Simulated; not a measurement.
# YbAg (Pm-3m): phonon inputs changed

Aim: a phonon run on YbAg (Pm-3m) at the usual settings, then tests of other inputs against it.

Calculated with an electronic-structure code; DFT PBEsol, scalar-relativistic, plane waves, PAW.

### Step 1. The starting structure

Symmetry: Pm-3m, No. 221, cubic system. The conventional cell has a = 3.569 Å, b = 3.569 Å, c = 3.569 Å, α = 90.00°, β = 90.00°, γ = 90.00°. Nearest to Yb lie 8 Ag at 3.09 Å. Nearest to Ag lie 8 Yb at 3.09 Å. Farther neighbours are not listed.

### Step 2. Modes at Γ

The cell comes from relaxations at this level that are not shown. The zone centre comes first: it holds the modes that light can see, as far as symmetry allows. No field response is asked, since the mesh shows no gap.

Contents of input.yaml:

```yaml
crystal:
  lattice:
    - [3.5694605061, 0.0, 0.0]
    - [0.0, 3.5694605061, 0.0]
    - [0.0, 0.0, 3.5694605061]
  atoms:
    - { symbol: Yb, position: [0.5, 0.5, 0.5] }
    - { symbol: Ag, position: [0.0, 0.0, 0.0] }
kpoints:
  mp_grid: { grid: [12, 12, 12] }
hamiltonian:
  xc: pbesol
scf:
  occupations: { method: methfessel_paxton, width: 0.2 }
output:
  eigenvalues: true
phonons:
  method: dfpt
```

On the command line:

```sh
dft run input.yaml --threads 4 --pin off --max-ram 14336MiB --backend cpu --events-out ev --progress --plain --runs-dir out
```

Numbers of over 12 decimals in the logs are rounded to 6 here.

The log of the run:

```text
Engine: dft, x86_64-unknown-linux-gnu
Pseudopotentials: kind: paw
Pseudopotential: Yb, paw, valence charge 24, recommended cutoff 420 eV (normal), Yb.paw
Pseudopotential: Ag, paw, valence charge 19, recommended cutoff 420 eV (normal), Ag.paw
Functional definition: PBEsol
  exchange = pbesol_x
  correlation = pbesol_c
Crystal: 2 atoms, lattice volume = 45.479 Å³
Basis set: ecut = 420 eV, 895 PW (Γ), exchange–correlation on 48×48×48 points (8 copies of the dense FFT grid, shifted against one another)
Bands: 26, of which v1, the nominal top of the filled ones, is band 22 counted from 1 (21 counted from 0)
Symmetry: 48 space group operations
k-points: 196 of 1728 (irreducible under 8 space group operations, time reversal used)
Non-local potential: Yb, projectors of the file, l = 0: 3, l = 1: 2, l = 2: 2, l = 3: 3
Non-local potential: Ag, projectors of the file, l = 0: 3, l = 1: 2, l = 2: 2, l = 3: 1
PAW form: soft (Blöchl's): semilocal exchange-correlation on the pseudo side does not see the compensation charge
PAW frozen core: Yb, regenerated for the run's functional, and the local potential with it (the file was generated under x = pbe(κ = 0.804, μ = 0.219515), c = pbe(β = 0.066725))
PAW frozen core: Ag, regenerated for the run's functional, and the local potential with it (the file was generated under x = pbe(κ = 0.804, μ = 0.219515), c = pbe(β = 0.066725))
PAW one-centre angular grid: Yb, 590 points (default); XC on 64 Gauss nodes
PAW one-centre angular grid: Ag, 590 points (default); XC on 64 Gauss nodes
Initial density: superposition of atomic densities (chi_scale 0.1, normalization cell)
Initial wavefunctions: pseudopotential atomic-orbital guess
Functional: x = pbesol(κ = 0.804, μ = 0.123457), c = pbesol(β = 0.046)
SCF iter   1: F=—  HF=-21200.185692 eV  |F-HF|=—  |Δ(HF+E_count)|=         —  Δρ=8.77e-2  dr2=4.39e0  ethr=3.10e-3  ⟨swp⟩=5.0  Hψ=22684  notcnv=0
preconditioner: auto → Kerker (q_TF=auto, 2.703 Å⁻¹)  [metal: Δε(μ)=0.029 eV  Ē_g=8.911 eV  σ=0.200 eV  W_gap=0.12  n_scr=18 (ndim 8)  ℏωp=31.6 eV  f_vac=0.000  D(μ)=1.26/eV (n_scr^D=6)]
SCF iter   2: F=—  HF=-21199.523243 eV  |F-HF|=—  |Δ(HF+E_count)|=   6.62e-1  S|Δr|=    0.00e0  Δρ=4.71e-2  dr2=1.32e0  ethr=3.10e-3  ⟨swp⟩=2.5  Hψ=10325  notcnv=0  defer=26
SCF iter   3: F=—  HF=-21199.355793 eV  |F-HF|=—  |Δ(HF+E_count)|=   1.67e-1  S|Δr|=    0.00e0  Δρ=1.62e-2  dr2=1.01e-1  ethr=3.07e-3  ⟨swp⟩=2.0  Hψ=7377  notcnv=0  defer=31
SCF iter   4: F=—  HF=-21199.341701 eV  |F-HF|=—  |Δ(HF+E_count)|=   1.41e-2  S|Δr|=    0.00e0  Δρ=9.28e-3  dr2=2.87e-2  ethr=2.36e-4  ⟨swp⟩=2.1  Hψ=8700  notcnv=0  defer=31
SCF iter   5: F=—  HF=-21199.340942 eV  |F-HF|=—  |Δ(HF+E_count)|=   7.59e-4  S|Δr|=    0.00e0  Δρ=3.32e-3  dr2=4.63e-3  ethr=6.68e-5  ⟨swp⟩=2.0  Hψ=6809  notcnv=0  defer=31
SCF iter   6: F=—  HF=-21199.340406 eV  |F-HF|=—  |Δ(HF+E_count)|=   5.36e-4  S|Δr|=    0.00e0  Δρ=2.19e-3  dr2=2.27e-3  ethr=1.08e-5  ⟨swp⟩=2.1  Hψ=7778  notcnv=0  defer=31
SCF iter   7: F=—  HF=-21199.340345 eV  |F-HF|=—  |Δ(HF+E_count)|=   6.14e-5  S|Δr|=    0.00e0  Δρ=6.14e-4  dr2=2.03e-4  ethr=5.27e-6  ⟨swp⟩=1.1  Hψ=5087  notcnv=0  defer=31
SCF iter   8: F=—  HF=-21199.340361 eV  |F-HF|=—  |Δ(HF+E_count)|=   1.61e-5  S|Δr|=    0.00e0  Δρ=3.22e-4  dr2=3.58e-5  ethr=4.73e-7  ⟨swp⟩=2.1  Hψ=6652  notcnv=0  defer=31
SCF iter   9: F=—  HF=-21199.340374 eV  |F-HF|=—  |Δ(HF+E_count)|=   1.25e-5  S|Δr|=    0.00e0  Δρ=2.42e-4  dr2=2.19e-5  ethr=8.34e-8  ⟨swp⟩=2.0  Hψ=8685  notcnv=0  defer=31
SCF iter  10: F=—  HF=-21199.340378 eV  |F-HF|=—  |Δ(HF+E_count)|=   3.89e-6  S|Δr|=    0.00e0  Δρ=1.25e-4  dr2=5.85e-6  ethr=5.09e-8  ⟨swp⟩=1.1  Hψ=5080  notcnv=0  defer=31
SCF iter  11: F=—  HF=-21199.340374 eV  |F-HF|=—  |Δ(HF+E_count)|=   3.62e-6  S|Δr|=    0.00e0  Δρ=3.04e-5  dr2=3.44e-7  ethr=1.36e-8  ⟨swp⟩=2.3  Hψ=8478  notcnv=0  defer=31
SCF iter  12: F=—  HF=-21199.340370 eV  |F-HF|=—  |Δ(HF+E_count)|=   3.75e-6  S|Δr|=    0.00e0  Δρ=4.07e-6  dr2=6.05e-9  ethr=7.99e-10  ⟨swp⟩=2.3  Hψ=8648  notcnv=0  defer=31
SCF iter  13: F=—  HF=-21199.340370 eV  |F-HF|=—  |Δ(HF+E_count)|=   1.15e-9  S|Δr|=    0.00e0  Δρ=3.48e-7  dr2=4.34e-11  ethr=1.41e-11  ⟨swp⟩=2.3  Hψ=9300  notcnv=0  defer=31
SCF iter  14: F=-21199.340370 eV  HF=-21199.340370 eV  |F-HF|=3.64e-12  |Δ(HF+E_count)|=    0.00e0  S|Δr|=    0.00e0  Δρ=7.22e-8  dr2=2.39e-12  ethr=1.00e-12  ⟨swp⟩=9.0  Hψ=30140  notcnv=0
SCF 1 converged in 14 iterations: F = -21199.340370 eV  dr2 = 2.39e-12
  greatest PAW one-centre occupation: 1.001 electrons in one spin orbital (limit 2), on the Ag atom at site 1 (counted from 0), in its partial waves of l = 0
DFPT response loops at Γ: preconditioner auto → Kerker (q_TF=auto, 2.703 Å⁻¹) (partly filled bands, converged f_vac=0.000); β = 1.00, the filter's whole step (`scf.mixing.beta` (0.50) is not read by the response loops under this deck's `scf.mixing.preconditioner`; to damp them name `kerker` or `kerker_dos`, under which they read `scf.mixing.beta`, and type it under 1.00, their step now; both keys bind the ground state too); Broyden in place of MSR1
SCF converged after 14 iterations
Stability not checked: this state was not tested for a lower state beside it, because cold or Methfessel-Paxton smearing, or corrected tetrahedra, fill the levels in a way that the test cannot read (fill_not_monotonic; see scf.lower_state_search)
Free energy (F): -21199.340370 eV
Harris-Foulkes:  -21199.340370 eV  (|F-HF|=3.64e-12)
Internal energy: -21199.447467 eV  (E = F + TS)
E sigma→0 (E₀):  -21199.367144 eV
Entropy (-TS):   0.107097 eV (53.548 meV/atom)
Fermi energy:    15.045755 eV
--- Per-component energies (eV) ---
  E_band       = -177.633526
  E_kinetic    = 886.019137
  E_local      = -7966.724115  (includes V_loc(G=0)·N_el)
  E_nonlocal   = 631.776587
  E_hartree    = 3502.004321
  E_xc         = -347.713257
  E_vxc        = -439.721484  (∫ρ·V_xc dr)
  E_paw        = -11068.597366  (= ΣΔE_a)
  E_vpaw       = -292.992594  (= ΣTr[D̂ρ^β])
  E_aug_tail   = 0.000293  (compensation charges beyond the density's cutoff)
  E_ewald      = -6837.665000
  E_core_change = 1.451933  (= ΣΔE_core)
  E_smearing   = 0.107097  (= −TS)
  E_closure    = 0.000000  (closes the sum)
  Σ components = -21199.340370   (vs F -21199.340370, Δ=0.00e0)
--- Band table (eV; the first three rows and the last of 196) ---
  k-point 0: bands = [... 18 lower, 14.8291, 14.8291, 14.8707, 16.8843, 16.8843, 21.4326, 21.4326, 21.4326]
  k-point 1: bands = [... 18 lower, 14.8336, 14.8336, 14.8727, 16.8343, 16.8637, 20.4962, 20.4962, 21.0868]
  k-point 2: bands = [... 18 lower, 14.8467, 14.8467, 14.8783, 16.5530, 16.8058, 19.6394, 19.6394, 20.5904]
  k-point 195: bands = [... 18 lower, 14.8268, 14.8268, 14.8811, 14.8811, 14.8811, 17.8564, 21.7520, 21.7520]
--- Phonons (Γ-DFPT): 2 representative perturbations + reference, on 196 of 1728 k-points (Σ response iterations 7) ---
  k mesh reduced under 8 symmetry operations, with k and −k counted as one. Each operation leaves every solved perturbation unchanged. A smaller set is not used because it would not reduce the number of displacements times k-points to solve
  ASR residual: 2.515e-4 → 0.000e0 eV/Å²; symmetrization residual: 2.303e-5 eV/Å²
  ASR residual per site (eV/Å²): 2.52e-4 2.19e-5
  Γ frequencies (cm⁻¹): 0.00 0.00 0.00 109.49 109.49 109.49
  non-analytic LO–TO correction: not included (Born effective charges unavailable; polar crystals: no LO–TO splitting at Γ)
```

The job ended after 9.3 s (4 threads of Intel Xeon 6975P-C (Granite Rapids), shared host; peak memory 0.97 GiB).

In the SCF lines HF is the Harris–Foulkes energy and dr2 the Hartree energy of the density residual, in eV; the loop may stop once dr2 is under the threshold and the program's other checks hold. Hψ counts applications of the Hamiltonian.

Numbers from this step:

```
volume per atom                                         : 22.74 Å³
gap on the k-mesh                                       : 0 eV
sum-rule residual before enforcement                    : 2.52e-4 eV/Å²
point group                                             : m-3m
highest optical mode at the zone centre (no LO-TO term) : 109.5 cm⁻¹
lowest optical zone-centre mode                         : 109.5 cm⁻¹
```

Patterns of degenerate modes are one choice out of their space. Modes at Γ, with each element's share of the kinetic energy:

```
mode  frequency (cm⁻¹)  symmetry  Yb %  Ag %
   1               0.0  acoustic    62    38
   2               0.0  acoustic    62    38
   3               0.0  acoustic    62    38
   4             109.5       T1u    38    62
   5             109.5       T1u    38    62
   6             109.5       T1u    38    62
```

Displacements in mode 4 (109.5 cm⁻¹), the largest set to 1:
```
Yb1  0.00  0.00 -0.62
Ag2  0.00  0.00  1.00
```

Before it was imposed, the acoustic sum rule was missed by 2.5e-4 eV/Å². Small misses are needed for a sound result but don't prove that mesh and cutoff are converged. The lowest optical mode is real, 109 cm⁻¹.

### Step 3. The dispersion

Stability and thermal properties need the whole zone. Linear response on a 4×4×4 q mesh gives force constants as far as a supercell of that size would.

Changes to input.yaml since step 2:

```diff
@@ -18 +18,8 @@
   method: dfpt
+  qmesh: [4, 4, 4]
+  temperatures: { t_max: 1000, t_step: 50 }
+  qpath:
+    path:
+      - [[0.0, 0.0, 0.0], [0.0, 0.5, 0.0], [0.5, 0.5, 0.0], [0.0, 0.0, 0.0], [0.5, 0.5, 0.5], [0.0, 0.5, 0.0]]
+      - [[0.5, 0.5, 0.5], [0.5, 0.5, 0.0]]
+    npoints: 10
```

The log of the run:

```text
[...]
Crystal: 2 atoms, lattice volume = 45.479 Å³
Basis set: ecut = 420 eV, 895 PW (Γ), exchange–correlation on 48×48×48 points (8 copies of the dense FFT grid, shifted against one another)
Bands: 26, of which v1, the nominal top of the filled ones, is band 22 counted from 1 (21 counted from 0)
Symmetry: 48 space group operations
k-points: 84 of 1728
[...]
SCF iter   1: F=—  HF=-21200.185471 eV  |F-HF|=—  |Δ(HF+E_count)|=         —  Δρ=8.77e-2  dr2=4.39e0  ethr=3.10e-3  ⟨swp⟩=5.0  Hψ=9769  notcnv=0
[...]
SCF iter  14: F=-21199.340370 eV  HF=-21199.340370 eV  |F-HF|=3.64e-12  |Δ(HF+E_count)|=  1.46e-11  S|Δr|=    0.00e0  Δρ=7.30e-8  dr2=2.39e-12  ethr=1.00e-12  ⟨swp⟩=9.2  Hψ=13012  notcnv=0
SCF 1 converged in 14 iterations: F = -21199.340370 eV  dr2 = 2.39e-12
[...]
phonons: the bands overlap, so this run is a metal and interpolates without the dipole-dipole term. If the crystal is really an insulator or semiconductor, its LO-TO splitting is missing
NSCF: frozen V_eff on 84 k-points
[...]
DFPT response loops at q = (0, 0, 0) (fractional): preconditioner auto → Kerker (q_TF=auto, 2.703 Å⁻¹) (partly filled bands, converged f_vac=0.000); β = 1.00, the filter's whole step (`scf.mixing.beta` (0.50) is not read by the response loops under this deck's `scf.mixing.preconditioner`; to damp them name `kerker` or `kerker_dos`, under which they read `scf.mixing.beta`, and type it under 1.00, their step now; both keys bind the ground state too); Broyden in place of MSR1
[...]
SCF converged after 14 iterations
[...]
Free energy (F): -21199.340370 eV
[...]
Internal energy: -21199.447467 eV  (E = F + TS)
E sigma→0 (E₀):  -21199.367144 eV
Entropy (-TS):   0.107096 eV (53.548 meV/atom)
Fermi energy:    15.045755 eV
[...]
--- Band table (eV; the first three rows and the last of 84) ---
  k-point 0: bands = [... 18 lower, 14.8291, 14.8291, 14.8707, 16.8843, 16.8843, 21.4326, 21.4326, 21.4326]
  k-point 1: bands = [... 18 lower, 14.8336, 14.8336, 14.8727, 16.8343, 16.8637, 20.4962, 20.4962, 21.0868]
  k-point 2: bands = [... 18 lower, 14.8467, 14.8467, 14.8783, 16.5530, 16.8058, 19.6394, 19.6394, 20.5904]
  k-point 83: bands = [... 18 lower, 14.8268, 14.8268, 14.8811, 14.8811, 14.8811, 17.8564, 21.7520, 21.7520]
--- Phonons (Γ-DFPT): 2 representative perturbations + reference (Σ response iterations 7) ---
  ASR residual: 4.420e-5 → 0.000e0 eV/Å²; symmetrization residual: 1.898e-5 eV/Å²
  ASR residual per site (eV/Å²): 1.62e-5 4.42e-5
  Γ frequencies (cm⁻¹): 0.00 0.00 0.00 109.49 109.49 109.49
--- Phonons (arbitrary-q DFPT): 10 irreducible q on the 4×4×4 mesh ---
  q = [0.0000, 0.0000, 0.0000] (star 1, of the zone-centre solve; hermiticity 1.30e-5, symmetrization 4.48e-12): -0.00 0.00 0.00 109.49 109.49 109.49
  q = [0.0000, 0.0000, 0.2500] (star 6, 4 solved perturbations in 1848 linear systems a pass and spin channel, the states on 588 of 1728 k-point pairs; hermiticity 5.94e-6, symmetrization 2.63e-12): 40.73 40.73 56.12 101.68 101.90 101.90
[...]
q = [0.0000, 0.2500, -0.5000] (star 12, 6 solved perturbations on 588 of 1728 k-point pairs; hermiticity 3.83e-6, symmetrization 5.95e-7): 42.81 58.98 66.93 88.14 100.92 111.50
[...]
sum rule: each row above includes the acoustic sum rule's correction from the zone centre's row sums; it moved no ω² by more than (0.33 cm⁻¹)²
  mesh force constants: q→R imaginary residual 2.58e-18; ASR residual 4.420e-5 → 0.000e0 eV/Å²; symmetrization residual 3.553e-15 eV/Å²
  interpolated dispersion: 62 rows × 6 modes
  density of states and harmonic sums: on the 20×20×20 q-mesh, interpolated from the force constants of a 4×4×4 supercell (no non-analytic term)
  largest difference from the sums on the solved wave vectors: F 1.52e-2 eV, S 1.92e-5 and C_V 4.01e-6 eV/K
  zero-point energy: 0.028947 eV/cell   skipped modes (ω ≤ 0): 3   left out of the sums: 6.25e-5 of the cell's modes: C_V's classical limit lies that fraction below 3 k_B per atom; for a crystal, a wire or a layer, F and S can be off by more, and a phonons.interpolated_qmesh denser along its periods is the remedy for the sampling
```

Run time: 4.5 min. Hardware: 4 threads; peak memory 3 GiB; 17 min of CPU time.

This step gave:

```yaml
sum_rule_residual_before_enforcement: 4.42e-5 eV/Å²
lowest_frequency_on_the_path: 0 cm⁻¹
highest_frequency_on_the_path_or_at_a_solved_wavevector: 116.4 cm⁻¹
mean_frequency: 77.8 cm⁻¹
debye_temperature_second_moment: 152 K
logarithmic_mean_frequency: 72.8 cm⁻¹
lowest_mode_on_the_q_mesh_acoustic_modes_at_gamma_apart: 29.41 cm⁻¹
zero_point_energy_per_atom: 14.47 meV
heat_capacity_at_300_k: 24.62 J/(mol atoms K)
vibrational_entropy_at_300_k: 51.34 J/(mol atoms K)
```

Frequencies (cm⁻¹) solved at each irreducible wavevector; negative means imaginary. Frequencies by wavevector, by row:

```
q in reciprocal lattice units  star  mode 1  mode 2  mode 3  mode 4  mode 5  mode 6
                        0 0 0     1       0       0       0   109.5   109.5   109.5
                     0 0 0.25     6    40.7    40.7    56.1   101.7   101.9   101.9
                     0 0 -0.5     3    66.1    66.1    77.2    87.3    87.3      99
                  0 0.25 0.25    12    29.4    53.2    80.6    84.7    96.5   109.7
                  0 0.25 -0.5    12    42.8      59    66.9    88.1   100.9   111.5
                  0 -0.5 -0.5     3    30.8    30.8    66.2    89.1   116.4   116.4
               0.25 0.25 0.25     8    52.3    52.3    66.2    93.1   102.9   102.9
               0.25 0.25 -0.5    12    41.7    60.6      80    84.5    99.2   111.7
               0.25 -0.5 -0.5     6      54      54    80.8    82.1   111.4   111.4
               -0.5 -0.5 -0.5     1    73.2    73.2    73.2     103     103     103
```

Symmetry leaves 10 wavevectors to solve. The lowest mode among them, the acoustic zeros apart, lies at q = (0, 0.25, 0.25) and is real, 29.4 cm⁻¹.

### Step 4. Test: SCF threshold 1e-05 eV

The change under test: SCF threshold 1e-05 eV. Left out, the threshold of a response run is 1e-10 eV or tighter, since second derivatives need a tighter ground state than energies do; the typed value is looser. Against the base run the input also has a 2×2×2 q mesh and a cap on SCF iterations.

Changes to input.yaml since step 3:

```diff
@@ -14,2 +14,4 @@
   occupations: { method: methfessel_paxton, width: 0.2 }
+  max_iter: 90
+  convergence: { dr2_threshold: 1.0e-05 }
 output:
@@ -18,3 +20,3 @@
   method: dfpt
-  qmesh: [4, 4, 4]
+  qmesh: [2, 2, 2]
   temperatures: { t_max: 1000, t_step: 50 }
```

The log of the run:

```text
[...]
Crystal: 2 atoms, lattice volume = 45.479 Å³
Basis set: ecut = 420 eV, 895 PW (Γ), exchange–correlation on 48×48×48 points (8 copies of the dense FFT grid, shifted against one another)
Bands: 26, of which v1, the nominal top of the filled ones, is band 22 counted from 1 (21 counted from 0)
Symmetry: 48 space group operations
k-points: 84 of 1728
[...]
SCF iter   1: F=—  HF=-21200.185471 eV  |F-HF|=—  |Δ(HF+E_count)|=         —  Δρ=8.77e-2  dr2=4.39e0  ethr=3.10e-3  ⟨swp⟩=5.0  Hψ=9769  notcnv=0
[...]
SCF iter  11: F=-21199.340370 eV  HF=-21199.340370 eV  |F-HF|=2.29e-7  |Δ(HF+E_count)|=   7.01e-7  S|Δr|=    0.00e0  Δρ=3.23e-5  dr2=3.98e-7  ethr=1.28e-8  ⟨swp⟩=10.9  Hψ=21029  notcnv=0
SCF 1 converged in 11 iterations: F = -21199.340370 eV  dr2 = 3.98e-7
[...]
SCF converged after 11 iterations
[...]
Free energy (F): -21199.340370 eV
[...]
Internal energy: -21199.447455 eV  (E = F + TS)
E sigma→0 (E₀):  -21199.367141 eV
Entropy (-TS):   0.107085 eV (53.542 meV/atom)
Fermi energy:    15.045819 eV
[...]
--- Band table (eV; the first three rows and the last of 84) ---
  k-point 0: bands = [... 18 lower, 14.8292, 14.8292, 14.8708, 16.8844, 16.8844, 21.4325, 21.4325, 21.4325]
  k-point 1: bands = [... 18 lower, 14.8337, 14.8337, 14.8728, 16.8343, 16.8637, 20.4962, 20.4962, 21.0868]
  k-point 2: bands = [... 18 lower, 14.8468, 14.8468, 14.8784, 16.5530, 16.8058, 19.6395, 19.6395, 20.5904]
  k-point 83: bands = [... 18 lower, 14.8268, 14.8268, 14.8812, 14.8812, 14.8812, 17.8564, 21.7520, 21.7520]
[...]
ASR residual: 2.350e-2 → 0.000e0 eV/Å²; symmetrization residual: 1.634e-7 eV/Å²
  ASR residual per site (eV/Å²): 2.35e-2 1.29e-2
  Γ frequencies (cm⁻¹): 0.00 0.00 0.00 109.49 109.49 109.49
--- Phonons (arbitrary-q DFPT): 4 irreducible q on the 2×2×2 mesh ---
[...]
interpolated dispersion: 62 rows × 6 modes
[...]
```

The job ended after 53 s (4 threads; peak memory 1.3 GiB).

Numbers from this step:

```
sum-rule residual before enforcement                  : 0.02350 eV/Å²
mean frequency                                        : 78.4 cm⁻¹
Debye temperature (second moment)                     : 153 K
logarithmic mean frequency                            : 73.2 cm⁻¹
lowest mode on the q mesh (acoustic modes at Γ apart) : 30.81 cm⁻¹
zero-point energy per atom                            : 14.57 meV
vibrational entropy at 300 K                          : 51.21 J/(mol atoms K)
```

Frequencies (cm⁻¹) solved at each irreducible wavevector; negative means imaginary. Frequencies by wavevector, by row:

```
q in reciprocal lattice units  star  mode 1  mode 2  mode 3  mode 4  mode 5  mode 6
                        0 0 0     1       0       0       0   109.5   109.5   109.5
                     0 0 -0.5     3    66.1    66.1    77.2    87.3    87.3      99
                  0 -0.5 -0.5     3    30.8    30.8    66.2    89.1   116.4   116.4
               -0.5 -0.5 -0.5     1    73.2    73.2    73.2     103     103     103
```

Patterns of degenerate modes are one choice out of their space. Modes at Γ, with each element's share of the kinetic energy:

(Unchanged from step 2.)

With SCF threshold 1e-05 eV the modes at Γ move by less than 0.1 cm⁻¹.

(Part 1 of 2 ends here.)

[Logs are printed without paths, hosts, clocks, repeated set-up lines and the standing remarks that a program may print on its own settings, such as how far it seeks lower states.]

[Hosts, paths, dates, database ids (printed as entryN), source tags and the programs' standing remarks are cut or masked in the printed files.]
